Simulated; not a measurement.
# Band gap of FeAs2 (Lollingite) from density functionals to GW, part 2 of 2

What gap does each level of theory give for FeAs2 (Lollingite), and in what time?

Density functionals, hybrids and G0W0, plane waves, PAW. Known limits of the many-body steps: finite bands, screening cutoff and k mesh; no spin-orbit coupling in G0W0; no spin polarisation.

So far. Step 4 (HSE06 on the 4×4×6 mesh): Over mesh and listed points the gap is 1.336 eV, from k = (0.500, 0.500, 0.500) to k = (0.000, 0.000, 0.250). The least direct gap found is 1.707 eV, at k = (0.000, 0.250, 0.250). On the 4×4×6 mesh alone the same run gives 1.514 eV, so that mesh misses an edge of HSE06: 1.514 − 1.336 = +0.178 eV. HSE06 against r2SCAN: 1.336 − 0.533 = +0.803 eV.

In doubt: one-shot GW on d or f shells is unsure (steps 6, 7, 8), so the values of those runs are not to be relied on; masses and optical values from hybrid runs of this build are listed as unsure (steps 7, 8), which bears on the screening that GW takes from such a start.

### Step 6. G0W0@r2SCAN, 4×4×6 mesh, 921 empty bands, screening to 270 eV, hard PAW files

G0W0 replaces the xc potential by a self-energy built once from the orbitals of the start. Levels are corrected in the window of bands that the input names, at points of the mesh.

This step: G0W0 on r2SCAN, plane waves, PAW.

Input file input.yaml:

```yaml
crystal:
  lattice:
    - [5.3012, 0.0, 0.0]
    - [0.0, 5.9858, 0.0]
    - [0.0, 0.0, 2.8822]
  atoms:
    - { symbol: Fe, position: [0.0, 0.0, 0.0] }
    - { symbol: Fe, position: [0.5, 0.5, 0.5] }
    - { symbol: As, position: [0.1763, 0.3624, 0.0] }
    - { symbol: As, position: [0.8237, 0.6376, 0.0] }
    - { symbol: As, position: [0.6763, 0.1376, 0.5] }
    - { symbol: As, position: [0.3237, 0.8624, 0.5] }
kpoints:
  mp_grid: { grid: [4, 4, 6] }
hamiltonian:
  xc: r2scan
  pseudopotentials: { kind: paw, source: dft }
scf:
  occupations: { method: fixed }
gw:
  n_empty_bands: 921
  ecut_chi: 270.0
  qp_bands: [v2, c2]
  qp_kpoints: band_edges
  screening: { model: contour_deformation }
```

Command:

```
$ dft run input.yaml --threads 4 --pin off --max-ram 138240MiB --backend cuda --events-out ev --progress --plain --runs-dir out --devices 1 --max-vram 26GiB
```

Numbers of over 12 decimals in the logs are rounded to 6 here.

What it wrote:

```text
GPUs: using 1 of 1 available (devices: 1).
[...]
GPU FFT provider: cuFFT
GPU libraries: cuBLAS 13.8.2, cuFFT 12.4.0, cuSOLVER 12.3.4
Crystal: 6 atoms, lattice volume = 91.458 Å³
Basis set: ecut = 1060 eV, 7157 PW (Γ), exchange–correlation on 240×256×128 points (64 copies of the dense FFT grid, shifted against one another)
Bands: 56, of which v1, the nominal top of the filled ones, is band 46 counted from 1 (45 counted from 0)
[...]
1    48     16.3250   -24.3250    -3.8571   -28.6051  0.6723    16.7511    16.7481  root
[...]
35    45     14.2609   -22.5895     2.2779   -20.3159  0.7273    14.2652    14.2652  root
    35    46     14.2609   -22.5895     2.2779   -20.3159  0.7273    14.2652    14.2652  root
    35    47     15.2602   -24.5935    -5.1517   -30.2134  0.6344    15.7372    15.7283  root
    35    48     15.2602   -24.5935    -5.1517   -30.2134  0.6344    15.7372    15.7283  root
[key lines of the parts left out:]
SCF converged after 12 iterations
Free energy (F): -28435.567972 eV
Fermi energy:    14.284195 eV
```

It took 7.3 min on 1 × NVIDIA H100 80GB HBM3 (shared by 3 runs) with 4 threads of AMD EPYC 7R13 (Zen 3), shared host; peak memory 11 GiB.

Numbers from this step:

- bands summed: 967
- RPA ε∞ on this mesh (eigenvalues): 20.26, 20.90, 24.04
- plane waves in the screening matrix: 905
- G0W0 gap over the corrected points: 0.5661 eV
- k of the valence top: 0, 0.25, 0.1667
- k of the conduction bottom: 0, 0, 0.1667
- starting gap on the mesh: 0.5980 eV
- Z at the valence top: 0.6511
- Z at the conduction bottom: 0.6958
- least direct G0W0 gap over the corrected points: 0.7468 eV

Over all 36 irreducible mesh points the G0W0 gap is 0.566 eV, from k = (0.000, 0.250, 0.167) to k = (0.000, 0.000, 0.167). The r2SCAN gap of this run on the mesh is 0.598 eV. Other states bound it: the two that bound the G0W0 gap lie 0.862 eV apart in r2SCAN, so state for state the correction is 0.566 − 0.862 = −0.296 eV, while gap against gap it is 0.566 − 0.598 = −0.032 eV. The program's warnings for this run: metallic iterate.

### Step 7. G0W0@HSE06, 4×4×6 mesh, 543 empty bands, screening to 190 eV, hard PAW files

This step: G0W0 on HSE06, plane waves, PAW.

Changes to input.yaml since step 6:

```diff
@@ -15,3 +15,3 @@
 hamiltonian:
-  xc: r2scan
+  xc: hse06
   pseudopotentials: { kind: paw, source: dft }
@@ -20,4 +20,4 @@
 gw:
-  n_empty_bands: 921
-  ecut_chi: 270.0
+  n_empty_bands: 543
+  ecut_chi: 190.0
   qp_bands: [v2, c2]
```

What it wrote:

```text
GPUs: using 1 of 1 available (devices: 1).
[...]
GPU FFT provider: cuFFT
GPU libraries: cuBLAS 13.8.2, cuFFT 12.4.0, cuSOLVER 12.3.4
Crystal: 6 atoms, lattice volume = 91.458 Å³
Basis set: ecut = 844 eV, 5069 PW (Γ)
Bands: 56, of which v1, the nominal top of the filled ones, is band 46 counted from 1 (45 counted from 0)
Symmetry: 8 space group operations
[...]
k-points: 36 of 96
[...]
1    47     15.4678   -17.4371    -4.2072   -21.6783  0.7409    15.5019    15.5019  root
     1    48     16.7477   -22.6273    -4.5061   -27.4183  0.7203    17.0337    17.0326  root
[...]
35    45     13.8862   -19.2782     1.5135   -17.7693  0.7840    13.8907    13.8907  root
    35    46     13.8862   -19.2782     1.5135   -17.7693  0.7840    13.8907    13.8907  root
    35    47     15.9548   -22.4505    -5.3842   -27.9741  0.6910    16.0945    16.0942  root
    35    48     15.9548   -22.4505    -5.3842   -27.9741  0.6910    16.0945    16.0942  root
[key lines of the parts left out:]
Free energy (F): -28391.999209 eV
Fermi energy:    13.886156 eV
```

It took 5.6 min on 1 × NVIDIA H100 80GB HBM3 (shared by 3 runs) with 4 threads; peak memory 5.9 GiB; 9.3 min of CPU time.

Numbers from this step:

```
bands summed                                    : 589
RPA ε∞ on this mesh (eigenvalues)               : 14.17, 14.77, 14.99
plane waves in the screening matrix             : 549
G0W0 gap over the corrected points              : 0.9149 eV
k of the valence top                            : 0, 0, 0
k of the conduction bottom                      : 0, 0, 0.1667
starting gap on the mesh                        : 1.521 eV
Z at the valence top                            : 0.6975
Z at the conduction bottom                      : 0.7409
least direct G0W0 gap over the corrected points : 0.9729 eV
```

Over all 36 irreducible mesh points the G0W0 gap is 0.915 eV, from k = Γ to k = (0.000, 0.000, 0.167). The HSE06 gap of this run on the mesh is 1.521 eV. Other states bound it: the two that bound the G0W0 gap lie 2.017 eV apart in HSE06, so state for state the correction is 0.915 − 2.017 = −1.102 eV, while gap against gap it is 0.915 − 1.521 = −0.606 eV. G0W0@HSE06 against G0W0@r2SCAN with 589 bands (a further run, in the table below): 0.915 − 0.547 = +0.368 eV. The runs also differ in plane-wave cutoff (1060 eV and 844 eV), and the valence top lies at another k point, so how much of this comes from the start alone is not known. The program's warnings for this run: metallic iterate.

### Step 8. G0W0@PBE0, 4×4×6 mesh, 543 empty bands, screening to 190 eV, hard PAW files

This step: G0W0 on PBE0, plane waves, PAW.

Changes to input.yaml since step 7:

```diff
@@ -15,3 +15,3 @@
 hamiltonian:
-  xc: hse06
+  xc: pbe0
   pseudopotentials: { kind: paw, source: dft }
```

What it wrote:

```text
GPUs: using 1 of 1 available (devices: 1).
[...]
GPU FFT provider: cuFFT
GPU libraries: cuBLAS 13.8.2, cuFFT 12.4.0, cuSOLVER 12.3.4
Crystal: 6 atoms, lattice volume = 91.458 Å³
Basis set: ecut = 844 eV, 5069 PW (Γ)
Bands: 56, of which v1, the nominal top of the filled ones, is band 46 counted from 1 (45 counted from 0)
Symmetry: 8 space group operations
[...]
k-points: 36 of 96
[...]
1    47     15.8043   -17.2944    -4.1554   -21.2064  0.7599    15.5614    15.5610  root
     1    48     17.1093   -22.5342    -4.4641   -26.9983  0.7390    17.1092    17.1092  root
[...]
35    45     13.5482   -19.1823     1.4391   -18.0016  0.7984    13.8062    13.8066  root
    35    46     13.5482   -19.1823     1.4391   -18.0016  0.7984    13.8062    13.8066  root
    35    47     16.3400   -22.3364    -5.2812   -27.4643  0.7137    16.1870    16.1867  root
    35    48     16.3400   -22.3364    -5.2812   -27.4643  0.7137    16.1870    16.1867  root
[key lines of the parts left out:]
Free energy (F): -28392.232951 eV
Fermi energy:    13.548156 eV
```

Run time: 6.3 min. Hardware: 1 × NVIDIA H100 80GB HBM3 (shared by 3 runs) with 4 threads; peak memory 5.9 GiB; 9.8 min of CPU time.

This step gave:

| Item | Value |
| --- | --- |
| bands summed | 589 |
| RPA ε∞ on this mesh (eigenvalues) | 12.04, 12.66, 12.76 |
| plane waves in the screening matrix | 549 |
| G0W0 gap over the corrected points | 1.089 eV |
| k of the valence top | 0, 0, 0 |
| k of the conduction bottom | 0, 0, 0.1667 |
| starting gap on the mesh | 2.224 eV |
| Z at the valence top | 0.7170 |
| Z at the conduction bottom | 0.7599 |
| least direct G0W0 gap over the corrected points | 1.145 eV |

Over all 36 irreducible mesh points the G0W0 gap is 1.089 eV, from k = Γ to k = (0.000, 0.000, 0.167). The PBE0 gap of this run on the mesh is 2.224 eV. Other states bound it: the two that bound the G0W0 gap lie 2.741 eV apart in PBE0, so state for state the correction is 1.089 − 2.741 = −1.652 eV, while gap against gap it is 1.089 − 2.224 = −1.135 eV. G0W0@PBE0 against G0W0@HSE06 with 589 bands: 1.089 − 0.915 = +0.174 eV, with the same mesh, files and cutoffs, and both edges at the same k points. The program's warnings for this run: coarse exchange mesh; metallic iterate.

### Step 9. The ladder

Each gap is the least one over the points named; times are wall times on shared hosts, not benchmarks. A G0W0 time includes the run's own self-consistent start. Runs with listed points see these and the mesh alone, so an edge that moves elsewhere is missed. Rows marked * are further runs, not shown as steps, whose inputs differ from the G0W0 step on the same start in the columns given; solver thresholds can differ too.

| level | mesh | files, cutoff | bands summed, screening | points | gap (eV) | valence top | conduction bottom | least direct gap (eV) | time |
| --- | --- | --- | --- | --- | --- | --- | --- | --- | --- |
| r2SCAN | 4×4×8 | soft_1 PAW, 500 eV | - | mesh and path | 0.533 | (0.000, 0.500, 0.200) | (0.000, 0.000, 0.250) | 0.693 | 26 s |
| r2SCAN+SOC | 4×4×8 | soft_1 PAW, 500 eV | - | mesh and listed points | 0.521 | (0.000, 0.500, 0.200) | (0.000, 0.000, 0.250) | 0.692 | 11 s |
| HSE06 | 4×4×6 | soft_1 PAW, 420 eV | - | mesh and listed points | 1.336 | (0.500, 0.500, 0.500) | (0.000, 0.000, 0.250) | 1.707 | 39 s |
| HSE06+SOC | 4×4×6 | soft_1 PAW, 420 eV | - | mesh and listed points | 1.344 | (0.500, 0.500, 0.500) | (0.000, 0.000, 0.250) | 1.705 | 4.8 min |
| G0W0@r2SCAN* | 4×4×6 | hard PAW, 1060 eV | 285, 110 eV | all 36 irreducible mesh points | 0.562 | (0.000, 0.250, 0.167) | (0.000, 0.000, 0.167) | 0.722 | 2.1 min |
| G0W0@r2SCAN* | 4×4×6 | hard PAW, 1060 eV | 589, 190 eV | all 36 irreducible mesh points | 0.547 | (0.000, 0.250, 0.167) | (0.000, 0.000, 0.167) | 0.727 | 4.1 min |
| G0W0@r2SCAN | 4×4×6 | hard PAW, 1060 eV | 967, 270 eV | all 36 irreducible mesh points | 0.566 | (0.000, 0.250, 0.167) | (0.000, 0.000, 0.167) | 0.747 | 7.3 min |
| G0W0@r2SCAN* | 6×4×10 | hard PAW, 1060 eV | 285, 110 eV | all 72 irreducible mesh points | 0.496 | (0.000, 0.250, 0.200) | (0.000, 0.000, 0.200) | 0.660 | 7 min |
| G0W0@HSE06 | 4×4×6 | hard PAW, 844 eV | 589, 190 eV | all 36 irreducible mesh points | 0.915 | Γ | (0.000, 0.000, 0.167) | 0.973 | 5.6 min |
| G0W0@PBE0 | 4×4×6 | hard PAW, 844 eV | 589, 190 eV | all 36 irreducible mesh points | 1.089 | Γ | (0.000, 0.000, 0.167) | 1.145 | 6.3 min |

Computed less measured, in eV, for the reports listed at the start; nothing is added to the computed values:

| row | computed (eV) | 0.2 eV (2009) |
| --- | --- | --- |
| r2SCAN, gap | 0.533 | +0.333 |
| r2SCAN+SOC, gap | 0.521 | +0.321 |
| HSE06, gap | 1.336 | +1.136 |
| HSE06+SOC, gap | 1.344 | +1.144 |
| G0W0@r2SCAN (967 bands, 4×4×6), gap | 0.566 | +0.366 |
| G0W0@HSE06, gap | 0.915 | +0.715 |
| G0W0@PBE0, gap | 1.089 | +0.889 |
| G0W0@r2SCAN (967 bands, 4×4×6), least direct gap | 0.747 | +0.547 |
| G0W0@HSE06, least direct gap | 0.973 | +0.773 |
| G0W0@PBE0, least direct gap | 1.145 | +0.945 |

### Step 10. Outcome

```
r2SCAN, over mesh and path                                          : 0.533 eV
r2SCAN+SOC, over mesh and listed points                             : 0.521 eV
HSE06, over mesh and listed points                                  : 1.336 eV
HSE06+SOC, over mesh and listed points                              : 1.344 eV
G0W0@r2SCAN (967 bands, 4×4×6), over all 36 irreducible mesh points : 0.566 eV
G0W0@HSE06, over all 36 irreducible mesh points                     : 0.915 eV
G0W0@PBE0, over all 36 irreducible mesh points                      : 1.089 eV
known limits                                                        : finite bands, screening cutoff and k mesh; no spin-orbit coupling in G0W0; no spin polarisation
```

In words: The rows run from 0.496 eV (G0W0@r2SCAN (285 bands, 6×4×10)) to 1.344 eV (HSE06+SOC). They differ in mesh, files, plane-wave cutoff, bands and screening cutoff of G0W0 and the points over which the gap was sought as well as in level, so only pairs that share these are like for like. r2SCAN+SOC against r2SCAN: 0.521 − 0.533 = −0.012 eV, with the same mesh, set of files (read in its fully relativistic form for the spin-orbit run) and cutoff, and both edges at the same k points. The spin-orbit run sees mesh and listed points alone, so its gap is an upper bound: the coupling can move an edge off these points, and the change over the zone, its sign included where it is small, is not known. HSE06+SOC against HSE06: 1.344 − 1.336 = +0.008 eV, with the same mesh, set of files (read in its fully relativistic form for the spin-orbit run) and cutoff, and both edges at the same k points. The spin-orbit run sees mesh and listed points alone, so its gap is an upper bound: the coupling can move an edge off these points, and the change over the zone, its sign included where it is small, is not known. G0W0@PBE0 against G0W0@HSE06 with 589 bands: 1.089 − 0.915 = +0.174 eV, with the same mesh, files and cutoffs, and both edges at the same k points. G0W0@r2SCAN (967 bands, 4×4×6) moves the gap of its own start on the mesh by 0.566 − 0.598 = −0.032 eV, with other states at the edges (they lie 0.862 eV apart at the start). Over mesh and path, r2SCAN puts the valence top at k = (0.000, 0.500, 0.200) and conduction bottom at k = (0.000, 0.000, 0.250), where no G0W0 correction was computed. The G0W0 gap over the whole zone is therefore not known from this run; at its settings it can only be equal to or under the 0.566 eV found, and no correction is carried over from another point. For the start itself the gap is 0.533 eV over mesh and path and 0.598 eV on the mesh of the G0W0 run, in runs that differ in mesh (4×4×8 and 4×4×6), files (soft_1 PAW and hard PAW) and plane-wave cutoff (500 eV and 1060 eV). G0W0@HSE06 moves the gap of its own start on the mesh by 0.915 − 1.521 = −0.606 eV, with other states at the edges (they lie 2.017 eV apart at the start). Over mesh and listed points, HSE06 puts the conduction bottom at k = (0.000, 0.000, 0.250), where no G0W0 correction was computed. The G0W0 gap over the whole zone is therefore not known from this run; at its settings it can only be equal to or under the 0.915 eV found, and no correction is carried over from another point. For the start itself the gap is 1.336 eV over mesh and listed points and 1.521 eV on the mesh of the G0W0 run, in runs that differ in files (soft_1 PAW and hard PAW) and plane-wave cutoff (420 eV and 844 eV). G0W0@PBE0 moves the gap of its own start on the mesh by 1.089 − 2.224 = −1.135 eV, with other states at the edges (they lie 2.741 eV apart at the start). No PBE0 run over points off the mesh is shown, so for G0W0@PBE0 the gap over the whole zone is not known. What spin-orbit coupling does to the G0W0 levels was not computed, so no sum with the G0W0 gap is formed. Against experiment, G0W0@r2SCAN (967 bands, 4×4×6) at 0.566 eV lies +0.366 eV from 0.2 eV (2009). The measured 0.2 eV lies under even the r2SCAN+SOC gap of 0.521 eV; these runs do not show why. The differences hold parts that these runs do not separate: finite bands, cutoffs and mesh, points of the zone that were not corrected, the start of G0W0, spin-orbit coupling missing from it, static nuclei, no electron-hole attraction, and what each experiment reads as the gap. How much each gives is not known from the steps shown. For G0W0@r2SCAN: from 285 bands and 110 eV to 967 bands and 270 eV the gap moves by 0.566 − 0.562 = +0.004 eV (rung by rung 0.562, 0.547, 0.566 eV); bands and screening cutoff rise together, so their parts are not told apart. The gap turns back along the series (0.562, 0.547, 0.566 eV), so no line is drawn and the limit is not known. The other G0W0 rows are shown at one basis each (589 bands), so their distance from the limit is not known here. With the 6×4×10 mesh in place of the 4×4×6 mesh and all else as in the G0W0@r2SCAN row with 285 bands, the gap differs by 0.496 − 0.562 = −0.066 eV, and that of the start by 0.550 − 0.598 = −0.048 eV; an edge lies at another k point, so this need not be the shift of one pair of states. For G0W0@r2SCAN (967 bands, 4×4×6): the program's warnings for this run: metallic iterate. For G0W0@HSE06: the program's warnings for this run: metallic iterate. For G0W0@PBE0: the program's warnings for this run: coarse exchange mesh; metallic iterate. For the further run with 285 bands on the 4×4×6 mesh, the program warns: metallic iterate. For the further run with 589 bands on the 4×4×6 mesh, the program warns: metallic iterate. For the further run with 285 bands on the 6×4×10 mesh, the program warns: metallic iterate. The G0W0 runs are scalar-relativistic. The runs have no spin polarisation, and the cell holds Fe; whether a magnetic state lies lower is not shown here. Where d states form a band edge, one-shot GW is known to depend on its start; the orbital character of the edges was not analysed here. G0W0 is shown with one set of atomic data (hard PAW), so the error from the files is not known here.

[Paths, hosts, dates, memory and timing lines, banners, echoed tables and standing remarks are left out of the program output.]

[Logs are printed without paths, hosts, clocks, repeated set-up lines and the standing remarks that a program may print on its own settings, such as how far it seeks lower states.]

[Runs of the session that timed out or met a known fault of the program may be left out.]

[Cells called generated may have been cut or substituted from an entry of the Crystallography Open Database or the Materials Project.]

[Hosts, paths, dates, database ids (printed as entryN), source tags and the programs' standing remarks are cut or masked in the printed files.]

[Where an RPA ε∞ is given, it is that of the G0W0 mesh and is not shown converged in it. Names of k-points follow the symmetry that the program found, which can be lower than the space group named. Band edges on a path are those of the sampled points; other points can move an edge, and change direct to indirect where valleys lie close.]

[Hybrid gaps are those of their k-mesh and are not shown converged in it.]
